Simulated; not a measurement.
# One crystal, many levels of theory: In2S3 (R-3c), part 2 of 2

Aim: the gap of In2S3 (R-3c) at several levels of theory on one structure, with the time that each takes.

Density functionals, hybrids and G0W0, plane waves, PAW. Known limits of the many-body steps: finite bands, screening cutoff and k mesh; no spin-orbit coupling in G0W0; d shells not analysed; large ε∞ on the G0W0 mesh.

So far. Step 5 (HSE06 on the 4×4×4 mesh): Over mesh and listed points the gap is 1.565 eV, from k = (0.184, -0.184, 0.000) to k = Γ. The least direct gap found is 1.805 eV, at k = Γ. On the 4×4×4 mesh alone the same run gives 1.640 eV, so that mesh misses an edge of HSE06: 1.640 − 1.565 = +0.075 eV. HSE06 against PBEsol: 1.565 − 0.493 = +1.072 eV, with the same mesh, files and cutoff, and both edges at the same k points.

In doubt: masses and optical values from hybrid runs of this build are listed as unsure (step 8), which bears on the screening that GW takes from such a start.

## Step 7: G0W0@PBEsol, 4×4×4 mesh, 1098 empty bands, screening to 170 eV

G0W0 replaces the xc potential by a self-energy built once from the orbitals of the start. Levels are corrected in the window of bands that the input names, at points of the mesh.

This step: G0W0 on PBEsol, plane waves, PAW.

input.yaml

```yaml
crystal:
  lattice:
    - [3.2805, 1.8939975581, 5.8566666667]
    - [-3.2805, 1.8939975581, 5.8566666667]
    - [0.0, -3.7879951162, 5.8566666667]
  atoms:
    - { symbol: In, position: [0.3554877276, 0.3554877276, 0.3554877276] }
    - { symbol: In, position: [0.1445122724, 0.1445122724, 0.1445122724] }
    - { symbol: In, position: [0.6445122724, 0.6445122724, 0.6445122724] }
    - { symbol: In, position: [0.8554877276, 0.8554877276, 0.8554877276] }
    - { symbol: S, position: [0.5471086967, 0.9528913033, 0.25] }
    - { symbol: S, position: [0.25, 0.5471086967, 0.9528913033] }
    - { symbol: S, position: [0.9528913033, 0.25, 0.5471086967] }
    - { symbol: S, position: [0.4528913033, 0.0471086967, 0.75] }
    - { symbol: S, position: [0.75, 0.4528913033, 0.0471086967] }
    - { symbol: S, position: [0.0471086967, 0.75, 0.4528913033] }
kpoints:
  mp_grid: { grid: [4, 4, 4] }
hamiltonian:
  xc: pbesol
scf:
  occupations: { method: fixed }
gw:
  n_empty_bands: 1098
  ecut_chi: 170.0
  qp_bands: [v3, c3]
  qp_kpoints: band_edges
  screening: { model: contour_deformation }
```

On the command line:

```console
dft run input.yaml --threads 3 --pin off --max-ram 92160MiB --backend cuda --events-out ev --progress --plain --runs-dir out --devices 1 --max-vram 13GiB
```

Numbers of over 12 decimals in the logs are rounded to 6 here.

What it wrote:

```text
GPUs: using 1 of 1 available (devices: 1).
[...]
GPU FFT provider: cuFFT
GPU libraries: cuBLAS 13.8.2, cuFFT 12.4.0, cuSOLVER 12.3.4
Crystal: 10 atoms, lattice volume = 218.334 Å³
Basis set: ecut = 420 eV, 4243 PW (Γ)
Bands: 54, of which v1, the nominal top of the filled ones, is band 44 counted from 1 (43 counted from 0)
Symmetry: 12 space group operations
[...]
k-points: 13 of 64
[...]
1    43      6.8106   -18.2296     2.0032   -15.6516  0.7254     6.2123     6.2359  root
[...]
12    44      6.7175   -18.5010     2.0229   -15.8960  0.7265     6.1106     6.1354  root
    12    45      9.1865   -10.5769    -3.8880   -14.6475  0.7620     9.3700     9.3690  root
    12    46      9.1865   -10.5769    -3.8880   -14.6475  0.7620     9.3700     9.3690  root
    12    47     10.4578    -9.4283    -4.3111   -13.9416  0.7669    10.6615    10.6600  root
[key lines of the parts left out:]
SCF converged after 7 iterations
Free energy (F): -27416.745158 eV
Fermi energy:    6.947894 eV
```

Run time: 3.3 min. Hardware: 1 × NVIDIA H100 80GB HBM3 (shared by 6 runs) with 3 threads of AMD EPYC 7R13 (Zen 3), shared host; peak memory 5.4 GiB; 5.7 min of CPU time.

This step gave:

```
bands summed                                    : 1142
RPA ε∞ on this mesh (eigenvalues)               : 10.22, 11.21, 11.21
plane waves in the screening matrix             : 1087
G0W0 gap over the corrected points              : 1.295 eV
k of the valence top                            : 0, 0, 0.25
k of the conduction bottom                      : 0, 0, 0
starting gap on the mesh                        : 0.5612 eV
Z at the valence top                            : 0.7259
Z at the conduction bottom                      : 0.7775
least direct G0W0 gap over the corrected points : 1.452 eV
```

Over all 13 irreducible mesh points the G0W0 gap is 1.295 eV, from k = (0.000, 0.000, 0.250) to k = Γ. The PBEsol gap of this run on the mesh is 0.561 eV. The two states that bound the G0W0 gap lie that far apart at the start, so the correction of the gap is 1.295 − 0.561 = +0.734 eV.

## Step 8: G0W0@HSE06, 4×4×4 mesh, 1098 empty bands, screening to 170 eV

This step: G0W0 on HSE06, plane waves, PAW.

input.yaml, as its differences from that of step 7:

```diff
@@ -19,3 +19,3 @@
 hamiltonian:
-  xc: pbesol
+  xc: hse06
 scf:
```

What it wrote:

```text
GPUs: using 1 of 1 available (devices: 1).
[...]
GPU FFT provider: cuFFT
GPU libraries: cuBLAS 13.8.2, cuFFT 12.4.0, cuSOLVER 12.3.4
Crystal: 10 atoms, lattice volume = 218.334 Å³
Basis set: ecut = 420 eV, 4243 PW (Γ)
Bands: 54, of which v1, the nominal top of the filled ones, is band 44 counted from 1 (43 counted from 0)
Symmetry: 12 space group operations
[...]
k-points: 13 of 64
[...]
1    42      5.8393   -18.4491     1.7581   -16.4211  0.7723     5.5684     5.5694  root
     1    43      6.2846   -18.3598     1.8314   -16.2589  0.7697     6.0140     6.0150  root
[...]
12    44      6.1807   -18.5850     1.8375   -16.4759  0.7705     5.9081     5.9091  root
    12    45      9.6976   -10.1011    -3.8461   -13.9332  0.8029     9.6836     9.6836  root
    12    46      9.6976   -10.1011    -3.8461   -13.9332  0.8029     9.6836     9.6836  root
    12    47     11.0801    -8.9332    -4.1592   -13.0105  0.8061    10.9984    10.9983  root
[key lines of the parts left out:]
Free energy (F): -27828.429121 eV
Fermi energy:    6.422098 eV
```

Run time: 6 min. Hardware: 1 × NVIDIA H100 80GB HBM3 (shared by 6 runs) with 3 threads; peak memory 5.8 GiB.

This step gave:

```
bands summed                                    : 1142
RPA ε∞ on this mesh (eigenvalues)               : 6.366, 6.541, 6.541
plane waves in the screening matrix             : 1087
G0W0 gap over the corrected points              : 1.842 eV
k of the valence top                            : 0, 0, 0.25
k of the conduction bottom                      : 0, 0, 0
starting gap on the mesh                        : 1.640 eV
Z at the valence top                            : 0.7701
Z at the conduction bottom                      : 0.8142
least direct G0W0 gap over the corrected points : 2.002 eV
```

Over all 13 irreducible mesh points the G0W0 gap is 1.842 eV, from k = (0.000, 0.000, 0.250) to k = Γ. The HSE06 gap of this run on the mesh is 1.640 eV. The two states that bound the G0W0 gap lie that far apart at the start, so the correction of the gap is 1.842 − 1.640 = +0.202 eV. G0W0@HSE06 against G0W0@PBEsol with 1142 bands: 1.842 − 1.295 = +0.547 eV, with the same mesh, files and cutoffs, and both edges at the same k points.

## Step 9: G0W0@LDA, 4×4×4 mesh, 1098 empty bands, screening to 170 eV

This step: G0W0 on LDA, plane waves, PAW.

input.yaml, as its differences from that of step 8:

```diff
@@ -19,3 +19,3 @@
 hamiltonian:
-  xc: hse06
+  xc: lda
 scf:
```

What it wrote:

```text
GPUs: using 1 of 1 available (devices: 1).
[...]
GPU FFT provider: cuFFT
GPU libraries: cuBLAS 13.8.2, cuFFT 12.4.0, cuSOLVER 12.3.4
Crystal: 10 atoms, lattice volume = 218.334 Å³
Basis set: ecut = 420 eV, 4243 PW (Γ)
Bands: 54, of which v1, the nominal top of the filled ones, is band 44 counted from 1 (43 counted from 0)
Symmetry: 12 space group operations
[...]
k-points: 13 of 64
[...]
1    43      6.6563   -18.2313     1.9615   -15.8325  0.7150     6.1976     6.2190  root
[...]
12    44      6.5639   -18.5033     1.9815   -16.0775  0.7161     6.0968     6.1196  root
    12    45      8.9333   -10.6858    -3.9337   -14.9551  0.7511     9.2775     9.2689  root
    12    46      8.9333   -10.6858    -3.9337   -14.9551  0.7511     9.2775     9.2689  root
    12    47     10.1917    -9.5689    -4.3771   -14.3145  0.7555    10.5721    10.5602  root
[key lines of the parts left out:]
SCF converged after 7 iterations
Free energy (F): -27051.564358 eV
Fermi energy:    6.796057 eV
```

It took 3.2 min on 1 × NVIDIA H100 80GB HBM3 (shared by 6 runs) with 3 threads; peak memory 5.3 GiB; 5.5 min of CPU time.

This step gave:

* bands summed: 1142
* RPA ε∞ on this mesh (eigenvalues): 11.48, 13.87, 13.87
* plane waves in the screening matrix: 1087
* G0W0 gap over the corrected points: 1.204 eV
* k of the valence top: 0, 0, 0.25
* k of the conduction bottom: 0, 0, 0
* starting gap on the mesh: 0.4022 eV
* Z at the valence top: 0.7155
* Z at the conduction bottom: 0.7667
* least direct G0W0 gap over the corrected points: 1.362 eV

Over all 13 irreducible mesh points the G0W0 gap is 1.204 eV, from k = (0.000, 0.000, 0.250) to k = Γ. The LDA gap of this run on the mesh is 0.402 eV. The two states that bound the G0W0 gap lie that far apart at the start, so the correction of the gap is 1.204 − 0.402 = +0.802 eV. G0W0@LDA against G0W0@HSE06 with 1142 bands: 1.204 − 1.842 = −0.638 eV, with the same mesh, files and cutoffs, and both edges at the same k points.

## Step 10: All levels together

Each gap is the least one over the points named; times are wall times on shared hosts, not benchmarks. A G0W0 time includes the run's own self-consistent start. Runs with listed points see these and the mesh alone, so an edge that moves elsewhere is missed. Rows marked * are further runs, not shown as steps, whose inputs differ from the G0W0 step on the same start in the columns given; solver thresholds can differ too.

| level | mesh | files, cutoff | bands summed, screening | points | gap (eV) | valence top | conduction bottom | least direct gap (eV) | time |
| --- | --- | --- | --- | --- | --- | --- | --- | --- | --- |
| LDA | 4×4×4 | soft_2 PAW, 420 eV | - | mesh and listed points | 0.334 | (0.184, -0.184, 0.000) | Γ | 0.570 | 7.9 s |
| PBEsol | 4×4×4 | soft_2 PAW, 420 eV | - | mesh and path | 0.493 | (0.184, -0.184, 0.000) | Γ | 0.726 | 12 s |
| PBEsol+SOC | 4×4×4 | soft_2 PAW, 420 eV | - | mesh and listed points | 0.496 | (0.184, -0.184, 0.000) | Γ | 0.718 | 8.1 s |
| HSE06 | 4×4×4 | soft_2 PAW, 420 eV | - | mesh and listed points | 1.565 | (0.184, -0.184, 0.000) | Γ | 1.805 | 66 s |
| PBE0 | 4×4×4 | soft_2 PAW, 420 eV | - | mesh and listed points | 2.197 | (0.184, -0.184, 0.000) | Γ | 2.443 | 61 s |
| G0W0@PBEsol* | 4×4×4 | soft_2 PAW, 420 eV | 224, 51 eV | all 13 irreducible mesh points | 1.469 | (0.000, 0.250, -0.250) | Γ | 1.633 | 31 s |
| G0W0@PBEsol* | 4×4×4 | soft_2 PAW, 420 eV | 554, 102 eV | all 13 irreducible mesh points | 1.344 | (0.000, 0.000, 0.250) | Γ | 1.505 | 48 s |
| G0W0@PBEsol | 4×4×4 | soft_2 PAW, 420 eV | 1142, 170 eV | all 13 irreducible mesh points | 1.295 | (0.000, 0.000, 0.250) | Γ | 1.452 | 3.3 min |
| G0W0@PBEsol* | 2×2×2 | soft_2 PAW, 420 eV | 554, 102 eV | all 4 irreducible mesh points | 1.299 | (0.000, -0.500, -0.500) | Γ | 1.355 | 11 s |
| G0W0@HSE06 | 4×4×4 | soft_2 PAW, 420 eV | 1142, 170 eV | all 13 irreducible mesh points | 1.842 | (0.000, 0.000, 0.250) | Γ | 2.002 | 6 min |
| G0W0@LDA | 4×4×4 | soft_2 PAW, 420 eV | 1142, 170 eV | all 13 irreducible mesh points | 1.204 | (0.000, 0.000, 0.250) | Γ | 1.362 | 3.2 min |

## Step 11: Outcome

| Property | Result |
| --- | --- |
| LDA, over mesh and listed points | 0.334 eV |
| PBEsol, over mesh and path | 0.493 eV |
| PBEsol+SOC, over mesh and listed points | 0.496 eV |
| HSE06, over mesh and listed points | 1.565 eV |
| PBE0, over mesh and listed points | 2.197 eV |
| G0W0@PBEsol (1142 bands, 4×4×4), over all 13 irreducible mesh points | 1.295 eV |
| G0W0@HSE06, over all 13 irreducible mesh points | 1.842 eV |
| G0W0@LDA, over all 13 irreducible mesh points | 1.204 eV |
| known limits | finite bands, screening cutoff and k mesh; no spin-orbit coupling in G0W0; d shells not analysed; large ε∞ on the G0W0 mesh |

In words: The rows run from 0.334 eV (LDA) to 2.197 eV (PBE0). They differ in mesh, bands and screening cutoff of G0W0 and the points over which the gap was sought as well as in level, so only pairs that share these are like for like. PBEsol against LDA: 0.493 − 0.334 = +0.159 eV, with the same mesh, files and cutoff, and both edges at the same k points. PBEsol+SOC against PBEsol: 0.496 − 0.493 = +0.003 eV, with the same mesh, set of files (read in its fully relativistic form for the spin-orbit run) and cutoff, and both edges at the same k points. The spin-orbit run sees mesh and listed points alone, so its gap is an upper bound: the coupling can move an edge off these points, and the change over the zone, its sign included where it is small, is not known. HSE06 against PBEsol: 1.565 − 0.493 = +1.072 eV, with the same mesh, files and cutoff, and both edges at the same k points. PBE0 against HSE06: 2.197 − 1.565 = +0.632 eV, with the same mesh, files and cutoff, and both edges at the same k points. G0W0@HSE06 against G0W0@PBEsol with 1142 bands: 1.842 − 1.295 = +0.547 eV, with the same mesh, files and cutoffs, and both edges at the same k points. G0W0@LDA against G0W0@HSE06 with 1142 bands: 1.204 − 1.842 = −0.638 eV, with the same mesh, files and cutoffs, and both edges at the same k points. G0W0@PBEsol (1142 bands, 4×4×4) moves the gap of its own start on the mesh by 1.295 − 0.561 = +0.734 eV, between the same two levels. Over mesh and path, PBEsol puts the valence top at k = (0.184, -0.184, 0.000), where no G0W0 correction was computed. The G0W0 gap over the whole zone is therefore not known from this run; at its settings it can only be equal to or under the 1.295 eV found, and no correction is carried over from another point. For the start itself the gap is 0.493 eV over mesh and path and 0.561 eV on the mesh of the G0W0 run. G0W0@HSE06 moves the gap of its own start on the mesh by 1.842 − 1.640 = +0.202 eV, between the same two levels. Over mesh and listed points, HSE06 puts the valence top at k = (0.184, -0.184, 0.000), where no G0W0 correction was computed. The G0W0 gap over the whole zone is therefore not known from this run; at its settings it can only be equal to or under the 1.842 eV found, and no correction is carried over from another point. For the start itself the gap is 1.565 eV over mesh and listed points and 1.640 eV on the mesh of the G0W0 run. G0W0@LDA moves the gap of its own start on the mesh by 1.204 − 0.402 = +0.802 eV, between the same two levels. Over mesh and listed points, LDA puts the valence top at k = (0.184, -0.184, 0.000), where no G0W0 correction was computed. The G0W0 gap over the whole zone is therefore not known from this run; at its settings it can only be equal to or under the 1.204 eV found, and no correction is carried over from another point. For the start itself the gap is 0.334 eV over mesh and listed points and 0.402 eV on the mesh of the G0W0 run. What spin-orbit coupling does to the G0W0 levels was not computed, so no sum with the G0W0 gap is formed. For G0W0@PBEsol: from 224 bands and 51 eV to 1142 bands and 170 eV the gap moves by 1.295 − 1.469 = −0.174 eV (rung by rung 1.469, 1.344, 1.295 eV); bands and screening cutoff rise together, so their parts are not told apart. The states that bound the gap change along the series, so no limit is drawn and it is not known. The other G0W0 rows are shown at one basis each (1142 bands), so their distance from the limit is not known here. With the 2×2×2 mesh in place of the 4×4×4 mesh and all else as in the G0W0@PBEsol row with 554 bands, the gap differs by 1.299 − 1.344 = −0.045 eV, and that of the start by 0.645 − 0.561 = +0.084 eV; an edge lies at another k point, so this need not be the shift of one pair of states. The G0W0 runs are scalar-relativistic. One-shot GW is known to converge slowly in bands for compounds with shallow d shells. The cell holds In; the filling of the d shell and its place against the gap were not analysed here. The largest eigenvalue of the RPA ε∞ is large: 31 in G0W0@PBEsol (2×2×2, 554 bands). A perturbation-theory run of this series on PBEsol, not shown as a step (4×4×4 (response on 512 points) mesh, soft_2 PAW), gives 9.3 and 9.5, so a mesh with so large a value overstates the long-range screening, which bears on the G0W0 gap by an amount not known here. G0W0@PBEsol runs of this series with other atomic data on the same mesh, not shown as steps, give 1.313 eV (hard PAW, 710 eV, 1688 bands, screening to 221 eV); where bands and cutoffs differ too, the part of the files is not isolated. The program doubts an edge level of G0W0@PBEsol with 1688 bands (4×4×4, hard PAW).

[Paths, hosts, dates, memory and timing lines, banners, echoed tables and standing remarks are left out of the program output.]

[Logs are printed without paths, hosts, clocks, repeated set-up lines and the standing remarks that a program may print on its own settings, such as how far it seeks lower states.]

[Runs of the session that timed out or met a known fault of the program may be left out.]

[Cells called generated may have been cut or substituted from an entry of the Crystallography Open Database or the Materials Project.]

[Hosts, paths, dates, database ids (printed as entryN), source tags and the programs' standing remarks are cut or masked in the printed files.]

[Where an RPA ε∞ is given, it is that of the G0W0 mesh and is not shown converged in it. Names of k-points follow the symmetry that the program found, which can be lower than the space group named. Band edges on a path are those of the sampled points; other points can move an edge, and change direct to indirect where valleys lie close.]

[Hybrid gaps are those of their k-mesh and are not shown converged in it.]
